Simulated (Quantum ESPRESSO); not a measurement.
## HfN: electronic free energy of the static lattice less the lowest against volume, fitted and tested on a withheld row

The database entry behind the starting cell differs from later determinations by our own check (about 0.3 % short), so it need not match the best structure at ambient conditions.

System: HfN, 1 Hf and 1 N in the cell, space group Fm-3m. From the study “HfN (Fm-3m): phonon frequency against volume, with a fit”.

Method: DFT LDA, scalar-relativistic, plane waves, PseudoDojo norm-conserving pseudopotentials (Quantum ESPRESSO 7.5). Settings shared by all rows: cutoff 92 Ry, 16×16×16 k-mesh, Marzari-Vanderbilt occupations, smearing width 0.02 Ry, SCF threshold 1.00e-12 Ry. This run has no spin polarisation although its electron count is odd.

Each row is one run; the cell is scaled evenly and the fractional positions agree within 0.0002.

Results; the value marked ? is withheld (times on 4 MPI ranks of Arm Neoverse V1, shared host):

| volume (Å³/atom) | electronic free energy of the static lattice less the lowest (meV/atom) | time |
| --- | --- | --- |
| 10.331 | 42.69 | 20 s |
| 10.551 | 18.26 | 22 s |
| 10.771 | 4.38 | 26 s |
| 10.991 | 0.00 | 26 s |
| 11.211 | 4.15 | 28 s |
| 11.43 | 15.98 | 30 s |
| 11.65 | ? | 30 s |

**Question.** Choose a law, fit it, and give the withheld electronic free energy of the static lattice less the lowest (volume = 11.65 Å³/atom).

**Law.** Energy against volume follows the Birch–Murnaghan form, which is a polynomial in the Eulerian strain: third order, a cubic in t = (V/10.991)^(−2/3) − 1. In symbols, E = c0 + c1 t + c2 t² + c3 t³, with electronic free energy of the static lattice less the lowest in meV/atom.

**Fit.** Least squares on 6 rows gives c0 = -0.0093892, c1 = -2.8247, c2 = 24013 and c3 = 2089.07.

| volume (Å³/atom) | t | computed | fit | computed − fit |
| --- | --- | --- | --- | --- |
| 10.331 | 0.042149 | 42.69 | 42.688 | 0.002 |
| 10.551 | 0.027612 | 18.26 | 18.264 | -0.004 |
| 10.771 | 0.013571 | 4.38 | 4.380 | 0.000 |
| 10.991 | 0 | 0.00 | -0.009 | 0.009 |
| 11.211 | -0.013126 | 4.15 | 4.160 | -0.010 |
| 11.43 | -0.025772 | 15.98 | 15.977 | 0.003 |

The slope vanishes at t = 5.88e-5, so the minimum lies at V = 10.991 × (1 + t)^(−3/2) = 10.99 Å³/atom. There B = V d²E/dV² = (4/9)(1 + t)² (d²E/dt²) / V = 311 GPa.

**Prediction.** At volume = 11.65 Å³/atom, t = -0.038076, so the law predicts 34.796 meV/atom. The computed value is 34.72 meV/atom, 0.076 below the prediction. The row lies beyond the fitted rows, so this is an extrapolation. The miss is 13 times the rms residual of the fit, 0.006.

[Hosts, paths, dates, database ids (printed as entryN), source tags and the programs' standing remarks are cut or masked in the printed files.]
